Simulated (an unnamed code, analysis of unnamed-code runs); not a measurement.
# A defect in a sheet: V_S in monolayer SnS, part 2 of 3

We look for the structure, spin, formation energy and gap states of neutral V_S in monolayer SnS. Model: a cell of 36 host atoms with 1 S taken out.

unnamed code; plane-wave PAW DFT, PBE; supercells relaxed in a periodic cell with vacuum, the primitive cell and the final single points with the Coulomb interaction cut along the normal.

So far, gap on the k-mesh (eV): step 4 (band edges against the vacuum level) 1.79.

### 5. Relaxing the neutral defect

Level of this step: plane-wave PAW DFT, PBE, fully periodic cell with vacuum; relaxation of a defect in a monolayer at fixed charge, a uniform background where charged (unnamed code).

Atoms start from random displacements, so no symmetry is imposed. The relaxation runs in a plain periodic cell, 17 Å high against 33 Å with the cut-off, with 14 Å between the perfect sheet and its image; that is cheaper, but a defect with a dipole feels the field of its images there.

q0.relax/input.yaml

```yaml
crystal:
  lattice:
    - [12.9617324, 0.0, 0.0]
    - [0.0, 12.21947929, 0.0]
    - [0.0, 0.0, 17.0]
  atoms:
    - { symbol: Sn, position: [-0.00445647, 3.295e-05, 0.42024354] }
    - { symbol: Sn, position: [0.16211238, 0.16649818, 0.57964699] }
    - { symbol: S, position: [0.30503836, 0.00011994, 0.57450626] }
    - { symbol: S, position: [0.13847234, 0.16689349, 0.42576903] }
    - { symbol: Sn, position: [-0.00425279, 0.33318862, 0.42025018] }
    - { symbol: Sn, position: [0.16212556, 0.49974387, 0.57990875] }
    - { symbol: S, position: [0.30504569, 0.33337138, 0.57450233] }
    - { symbol: S, position: [0.13805731, 0.49982603, 0.42605668] }
    - { symbol: Sn, position: [-0.0046109, 0.66666744, 0.42045777] }
    - { symbol: Sn, position: [0.16213582, 0.8333408, 0.57986988] }
    - { symbol: S, position: [0.30461179, 0.66662413, 0.57468581] }
    - { symbol: S, position: [0.13834166, 0.83352537, 0.42594324] }
    - { symbol: Sn, position: [0.3288302, -0.00021185, 0.42060908] }
    - { symbol: Sn, position: [0.49549761, 0.16657369, 0.5797593] }
    - { symbol: S, position: [0.63802216, -0.00011205, 0.57396529] }
    - { symbol: S, position: [0.47146221, 0.16679648, 0.42590059] }
    - { symbol: Sn, position: [0.32885208, 0.33345925, 0.42062609] }
    - { symbol: Sn, position: [0.49561806, 0.5000461, 0.57979855] }
    - { symbol: S, position: [0.63832881, 0.33337227, 0.57441769] }
    - { symbol: Sn, position: [0.32860372, 0.6666923, 0.42084323] }
    - { symbol: Sn, position: [0.49575254, 0.83309773, 0.57973925] }
    - { symbol: S, position: [0.6384349, 0.66670263, 0.57404815] }
    - { symbol: S, position: [0.47135799, 0.83314392, 0.42594622] }
    - { symbol: Sn, position: [0.66201602, -5.18e-05, 0.42009125] }
    - { symbol: Sn, position: [0.82842953, 0.16674395, 0.57923817] }
    - { symbol: S, position: [0.97134107, 0.0001887, 0.57399747] }
    - { symbol: S, position: [0.80430217, 0.16652992, 0.42539608] }
    - { symbol: Sn, position: [0.66158931, 0.33339983, 0.42051144] }
    - { symbol: Sn, position: [0.82871384, 0.50008, 0.57950228] }
    - { symbol: S, position: [0.97100971, 0.33327604, 0.57406137] }
    - { symbol: S, position: [0.80484216, 0.50012962, 0.42561813] }
    - { symbol: Sn, position: [0.66250273, 0.66651437, 0.42011631] }
    - { symbol: Sn, position: [0.82878246, 0.83350578, 0.57922205] }
    - { symbol: S, position: [0.97171605, 0.66677025, 0.57424991] }
    - { symbol: S, position: [0.80522276, 0.83325595, 0.42535959] }
basis:
  ecutwfc: 420
  xc_grid: 2
hamiltonian:
  xc: pbe
kpoints:
  mp_grid: { grid: [1, 1, 1] }
scf:
  occupations: { method: fixed }
  max_iter: 80
output:
  forces: true
relax:
  f_tol: 0.02
  max_steps: 80
  random_displacement: { amplitude: 0.08, seed: 5065 }
```

Run with:

```
dft run input.yaml --threads 4 --pin off --max-ram 15073MiB --backend cpu --events-out ev --progress --plain --runs-dir out
```

Numbers of over 12 decimals in the logs are rounded to 6 here.

What it wrote:

```text
[...]
Crystal: 35 atoms, lattice volume = 2692.556 Å³
Basis set: ecut = 420 eV, 52619 PW (Γ), exchange–correlation on 180×180×240 points (8 copies of the dense FFT grid, shifted against one another)
Bands: 213, of which v1, the nominal top of the filled ones, is band 177 counted from 1 (176 counted from 0)
Symmetry: 1 space group operations
k-points: 1
[...]
SCF iter   1: F=—  HF=-123783.270125 eV  |F-HF|=—  |Δ(HF+E_count)|=         —  Δρ=1.68e-3  dr2=2.37e-1  ethr=1.77e-3  ⟨swp⟩=6.0  Hψ=657  notcnv=0  defer=34
[...]
SCF iter   8: F=-123783.222052 eV  HF=-123783.222053 eV  |F-HF|=2.25e-7  |Δ(HF+E_count)|=   3.88e-7  Δρ=9.51e-6  dr2=3.18e-6  ethr=2.82e-9  ⟨swp⟩=5.0  Hψ=653  notcnv=0
SCF 1 converged in 8 iterations: F = -123783.222052 eV  dr2 = 3.18e-6
[...]
relax step   1: F+E_penalty+E_count = -123783.22205240 eV  Δ(F+E_penalty+E_count) = +0.000e0 eV  max|allowed force component| = 7.760e-1 eV/Å  Δτ_max = 0.0000 Å  (8 SCF iters, dr2 threshold 1.00e-5 eV, accepted)
[...]
relax step   2: F+E_penalty+E_count = -123783.88369811 eV  Δ(F+E_penalty+E_count) = -6.616e-1 eV  max|allowed force component| = 3.927e-1 eV/Å  Δτ_max = 0.1947 Å  (7 SCF iters, dr2 threshold 3.76e-5 eV, accepted)
relax step   3: F+E_penalty+E_count = -123783.98899933 eV  Δ(F+E_penalty+E_count) = -1.053e-1 eV  max|allowed force component| = 2.461e-1 eV/Å  Δτ_max = 0.1924 Å  (7 SCF iters, dr2 threshold 9.64e-6 eV, accepted)
relax step   4: F+E_penalty+E_count = -123784.03050857 eV  Δ(F+E_penalty+E_count) = -4.151e-2 eV  max|allowed force component| = 8.635e-2 eV/Å  Δτ_max = 0.1178 Å  (6 SCF iters, dr2 threshold 1.55e-5 eV, accepted)
relax step   5: F+E_penalty+E_count = -123784.04298901 eV  Δ(F+E_penalty+E_count) = -1.248e-2 eV  max|allowed force component| = 5.316e-2 eV/Å  Δτ_max = 0.0438 Å  (7 SCF iters, dr2 threshold 9.18e-7 eV, accepted)
relax step   6: F+E_penalty+E_count = -123784.03711200 eV  Δ(F+E_penalty+E_count) = +5.877e-3 eV  max|allowed force component| = 9.898e-2 eV/Å  Δτ_max = 0.1022 Å  (9 SCF iters, rejected (line search))
relax step   7: F+E_penalty+E_count = -123784.05253347 eV  Δ(F+E_penalty+E_count) = -9.544e-3 eV  max|allowed force component| = 2.815e-2 eV/Å  Δτ_max = 0.0495 Å  (9 SCF iters, accepted)
relax step   8: F+E_penalty+E_count = -123784.04468220 eV  Δ(F+E_penalty+E_count) = +7.851e-3 eV  max|allowed force component| = 1.113e-1 eV/Å  Δτ_max = 0.1000 Å  (9 SCF iters, rejected (line search))
relax step   9: F+E_penalty+E_count = -123784.05435674 eV  Δ(F+E_penalty+E_count) = -1.823e-3 eV  max|allowed force component| = 2.658e-2 eV/Å  Δτ_max = 0.0342 Å  (9 SCF iters, accepted)
relax step  10: F+E_penalty+E_count = -123784.05347708 eV  Δ(F+E_penalty+E_count) = +8.797e-4 eV  max|allowed force component| = 8.853e-2 eV/Å  Δτ_max = 0.0500 Å  (8 SCF iters, rejected (line search))
[...]
relax step  11: F+E_penalty+E_count = -123784.05581345 eV  Δ(F+E_penalty+E_count) = -1.457e-3 eV  max|allowed force component| = 9.315e-3 eV/Å  Δτ_max = 0.0138 Å  (8 SCF iters, accepted)
SCF converged after 8 iterations
Free energy (F): -123784.055813 eV
[...]
Internal energy: -123784.055813 eV  (E = F + TS)
E sigma→0 (E₀):  -123784.055813 eV
Fermi energy:    -0.213204 eV
[...]
--- Forces (eV/Å), atoms counted from 1 ---
  atom   1  Sn     0.00280588     0.00033356    -0.00762844
  atom   2  Sn     0.00251172     0.00097046     0.00133328
  atom   3  S      0.00172007     0.00164268    -0.00163759
  atom   4  S      0.00047601    -0.00412990    -0.00083964
  atom   5  Sn    -0.00112878     0.00589645     0.00016633
  atom   6  Sn    -0.00323108    -0.00007438    -0.00016242
  atom   7  S      0.00298558     0.00086544    -0.00211785
  atom   8  S     -0.00016402    -0.00074675     0.00164466
  atom   9  Sn    -0.00217507    -0.00476016     0.00081687
  atom  10  Sn     0.00277170    -0.00192008     0.00047045
  atom  11  S      0.00097173     0.00097093    -0.00363905
  atom  12  S     -0.00016930     0.00336591    -0.00071871
  atom  13  Sn     0.00168551     0.00007912     0.00251907
  atom  14  Sn     0.00036863     0.00232132    -0.00486520
  atom  15  S      0.00164248     0.00022325    -0.00431446
  atom  16  S      0.00171654    -0.00005529     0.00268341
  atom  17  Sn     0.00042032    -0.00728771     0.00105154
  atom  18  Sn     0.00044297     0.00006726     0.00345825
  atom  19  S     -0.00204374     0.00206971     0.00780075
  atom  20  Sn    -0.00081432     0.00552600    -0.00013427
  atom  21  Sn    -0.00040435    -0.00075247    -0.00318884
  atom  22  S     -0.00091295    -0.00498343     0.00769796
  atom  23  S      0.00310572     0.00089132     0.00127005
  atom  24  Sn    -0.00417645    -0.00000753     0.00288752
[...]
atom  28  Sn    -0.00106838     0.00632036    -0.00433243
  atom  29  Sn    -0.00140079     0.00077073    -0.00690465
  atom  30  S     -0.00455378    -0.00277454     0.00056572
  atom  31  S     -0.00236104    -0.00143754     0.00543937
  atom  32  Sn    -0.00277416    -0.00621654    -0.00242571
  atom  33  Sn    -0.00029724    -0.00465755     0.00291292
  atom  34  S     -0.00502675     0.00174184     0.00042395
  atom  35  S      0.00539247     0.00931482    -0.00297844
  max |Σ_I F_I| component: 5.96e-5 eV/Å
--- Relaxed structure (11 steps of the walk, 8 accepted, 0 SCFs on fresh bases) ---
  F+E_penalty+E_count = -123784.05581345 eV   max|allowed force component| = 9.315e-3 eV/Å
  atoms:
    - { symbol: Sn, position: [0.004576, -0.001038, 0.411204] }
    - { symbol: Sn, position: [0.160246, 0.161921, 0.579535] }
    - { symbol: S, position: [0.308799, -0.000897, 0.575836] }
    - { symbol: S, position: [0.142511, 0.162375, 0.426953] }
    - { symbol: Sn, position: [-0.001718, 0.333568, 0.421005] }
    - { symbol: Sn, position: [0.159722, 0.499008, 0.582047] }
    - { symbol: S, position: [0.302494, 0.329435, 0.576210] }
    - { symbol: S, position: [0.144202, 0.499085, 0.428176] }
    - { symbol: Sn, position: [-0.001605, 0.664437, 0.421004] }
    - { symbol: Sn, position: [0.160287, 0.836147, 0.579560] }
    - { symbol: S, position: [0.302635, 0.668559, 0.576325] }
    - { symbol: S, position: [0.142863, 0.835805, 0.426950] }
    - { symbol: Sn, position: [0.328353, -0.001020, 0.422522] }
    - { symbol: Sn, position: [0.496966, 0.167350, 0.580270] }
    - { symbol: S, position: [0.640455, -0.000937, 0.573763] }
    - { symbol: S, position: [0.475843, 0.172172, 0.427076] }
    - { symbol: Sn, position: [0.350767, 0.357664, 0.430596] }
    - { symbol: Sn, position: [0.486713, 0.498985, 0.582348] }
    - { symbol: S, position: [0.636909, 0.336999, 0.570969] }
    - { symbol: Sn, position: [0.350629, 0.640553, 0.430653] }
    - { symbol: Sn, position: [0.496924, 0.830667, 0.580246] }
    - { symbol: S, position: [0.636650, 0.661106, 0.570792] }
    - { symbol: S, position: [0.475548, 0.826131, 0.427076] }
    - { symbol: Sn, position: [0.656169, -0.000947, 0.420353] }
    - { symbol: Sn, position: [0.825487, 0.166519, 0.576098] }
    - { symbol: S, position: [0.966722, -0.001042, 0.563326] }
    - { symbol: S, position: [0.798893, 0.171680, 0.423666] }
    - { symbol: Sn, position: [0.659926, 0.335412, 0.419693] }
    - { symbol: Sn, position: [0.829948, 0.499079, 0.578449] }
    - { symbol: S, position: [0.973900, 0.330364, 0.573863] }
    - { symbol: S, position: [0.812539, 0.499214, 0.424962] }
    - { symbol: Sn, position: [0.660120, 0.662605, 0.419522] }
    - { symbol: Sn, position: [0.825560, 0.831528, 0.576104] }
    - { symbol: S, position: [0.974071, 0.667875, 0.573863] }
    - { symbol: S, position: [0.798816, 0.826443, 0.423676] }
```

Wall time 90 s (4 threads of Arm Neoverse V2, shared host); peak memory 2.1 GiB.

In the next tables energies count from the displaced start, and moves from the positions in the input.

Step by step:

```csv
step,energy less that of the first step (eV),largest force component (eV/Å)
1,0.0000,0.7760
2,-0.6616,0.3927
3,-0.7669,0.2461
4,-0.8085,0.0863
5,-0.8209,0.0532
6,-0.8151,0.0990
7,-0.8305,0.0282
8,-0.8226,0.1113
9,-0.8323,0.0266
10,-0.8314,0.0885
11,-0.8338,0.0093
```

Relaxation steps 6, 8, 10 were tried and not accepted.

The atoms that moved most (Å, from the sites as typed, ahead of the random displacement, the mean shift of all atoms taken out):

```csv
atom,dx,dy,dz,length
Sn20,0.267,-0.308,0.167,0.441
Sn17,0.266,0.307,0.170,0.440
S26,-0.078,-0.004,-0.181,0.197
Sn1,0.099,-0.002,-0.154,0.183
Sn18,-0.134,-0.001,0.043,0.140
S35,-0.101,-0.072,-0.029,0.127
S27,-0.088,0.074,-0.029,0.119
Sn24,-0.094,0.001,0.005,0.094
```

The relaxed structure:

```xyz
35
Lattice="12.9617 0.0000 0.0000 0.0000 12.2195 0.0000 0.0000 0.0000 17.0000" Properties=species:S:1:pos:R:3
Sn    0.0593   -0.0127    6.9905
Sn    2.0771    1.9786    9.8521
S     4.0026   -0.0110    9.7892
S     1.8472    1.9841    7.2582
Sn   -0.0223    4.0760    7.1571
Sn    2.0703    6.0976    9.8948
S     3.9208    4.0255    9.7956
S     1.8691    6.0986    7.2790
Sn   -0.0208    8.1191    7.1571
Sn    2.0776   10.2173    9.8525
S     3.9227    8.1694    9.7975
S     1.8518   10.2131    7.2581
Sn    4.2560   -0.0125    7.1829
Sn    6.4415    2.0449    9.8646
S     8.3014   -0.0114    9.7540
S     6.1678    2.1039    7.2603
Sn    4.5465    4.3705    7.3201
Sn    6.3086    6.0973    9.8999
S     8.2554    4.1180    9.7065
Sn    4.5448    7.8272    7.3211
Sn    6.4410   10.1503    9.8642
S     8.2521    8.0784    9.7035
S     6.1639   10.0949    7.2603
Sn    8.5051   -0.0116    7.1460
Sn   10.6997    2.0348    9.7937
S    12.5304   -0.0127    9.5765
S    10.3550    2.0978    7.2023
Sn    8.5538    4.0986    7.1348
Sn   10.7576    6.0985    9.8336
S    12.6234    4.0369    9.7557
S    10.5319    6.1001    7.2244
Sn    8.5563    8.0967    7.1319
Sn   10.7007   10.1608    9.7938
S    12.6257    8.1611    9.7557
S    10.3540   10.0987    7.2025
```

The atoms nearest to the centre after the run:

```csv
atom,distance (Å)
Sn20,2.324
Sn17,2.344
Sn18,2.666
Sn32,3.150
Sn28,3.167
S22,3.808
S19,3.827
S11,3.944
S7,3.960
S23,3.982
```

With the common shift of the atoms taken out, the largest displacement is 0.44 Å, and the sheet with its defect is 0.19 Å thicker than the perfect one.

[end of part 2 of 3]

[Logs are printed without paths, hosts, clocks, repeated set-up lines and the standing remarks that a program may print on its own settings, such as how far it seeks lower states.]

[Hosts, paths, dates, database ids (printed as entryN), source tags and the programs' standing remarks are cut or masked in the printed files.]

[Maps of the electrostatic potential energy from the unnamed code leave out the sawtooth potential of an applied field or a dipole correction, so their vacuum need not be flat.]
